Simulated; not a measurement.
## SnS, mode at q = (0, -0.5, -0.5) of 120.4i cm⁻¹, pattern of space group no. 20: energy from the parent against largest atomic shift, fitted and tested on a withheld row

System: SnS, mode at q = (0, -0.5, -0.5) of 120.4i cm⁻¹, pattern of space group no. 20, 2 Sn and 2 S in the cell. Cell as run: a = 4.539, b = 4.539, c = 6.419 Å, angles 90.0, 90.0, 90.0°, 4 atoms. From the study “SnS (F-43m): a soft mode frozen in”.

Method: DFT PBEsol, scalar-relativistic, plane waves, PAW; PAW set soft_1. Settings shared by all rows: cutoff 420 eV, Methfessel-Paxton occupations, smearing width 0.2 eV. Each path keeps the symmetry of its pattern, so a lower phase may lie along a pattern not tried. Spin-orbit coupling is left out, which can matter for the heavy elements here. A phonon run warned that its eigensolver left some bands unconverged in a pass.

Computed values, one withheld:

| largest atomic shift (Å) | energy from the parent (meV/atom) |
| --- | --- |
| 0 | 0.00 |
| 0.04 | -0.68 |
| 0.08 | -2.65 |
| 0.14 | -7.47 |
| 0.22 | -15.47 |
| 0.32 | ? |
| 0.45 | -26.53 |
| 0.6 | -9.10 |

Choose a law, fit it, and give the withheld energy from the parent (largest atomic shift = 0.32 Å).

**Law.** Measured from the parent, where it is zero, the energy is expanded in even powers of the amplitude, as for a mode whose two signs are alike. In symbols, E = c2 u² + c4 u⁴ + c6 u⁶, with energy from the parent in meV/atom.

**Fit.** Least squares on 6 rows gives c2 = -401.329, c4 = 1708.89 and c6 = -1845.32.

| largest atomic shift (Å) | computed | fit | computed − fit |
| --- | --- | --- | --- |
| 0.04 | -0.68 | -0.638 | -0.042 |
| 0.08 | -2.65 | -2.499 | -0.151 |
| 0.14 | -7.47 | -7.223 | -0.247 |
| 0.22 | -15.47 | -15.630 | 0.160 |
| 0.45 | -26.53 | -26.517 | -0.013 |
| 0.6 | -9.10 | -9.102 | 0.002 |

The quadratic term is negative, so the parent is unstable along this mode; the fit's minimum lies at u = 0.397 Å, 28 meV/atom down.

**Prediction.** At largest atomic shift = 0.32 Å the law predicts -25.158 meV/atom. The computed value is -24.14 meV/atom, 1.018 above the prediction (4.0 % of it). The row lies between fitted rows, so this is an interpolation. The miss is 7.5 times the rms residual of the fit, 0.136.

So the prediction fails: the law follows the fitted rows but not this one.

Measured cost of this study's runs, whether or not they are used above (PBEsol, SnS, cutoff 420 eV), all on 4 threads of AMD EPYC 9B45 (Zen 5), shared host:

| run | atoms | k-mesh | q-mesh | runs | wall time |
| --- | --- | --- | --- | --- | --- |
| SCF | 2 | 6×6×6 | – | 1 | 1 s |
| cell relaxation | 2 | 10×10×10 | – | 2 | 0.77 to 1.9 s each |
| cell relaxation | 2 | 12×12×12 | – | 2 | 1.8 to 1.9 s each |
| DFPT phonons | 2 | 12×12×12 | – | 1 | 4.3 s |
| DFPT phonons | 2 | 12×12×12 | 4×4×4 | 3 | 99 s to 1.9 min each |
| SCF | 2 | 12×12×12 | – | 2 | 0.65 to 0.68 s each |
| SCF | 4 | 10×10×8 | – | 16 | 2.4 to 4.1 s each |
| cell relaxation | 4 | 10×10×8 | – | 1 | 74 s |
| DFPT phonons and Raman tensors | 2 | 10×10×10 | – | 1 | 1.9 min |

[Hosts, paths, dates, database ids (printed as entryN), source tags and the programs' standing remarks are cut or masked in the printed files.]
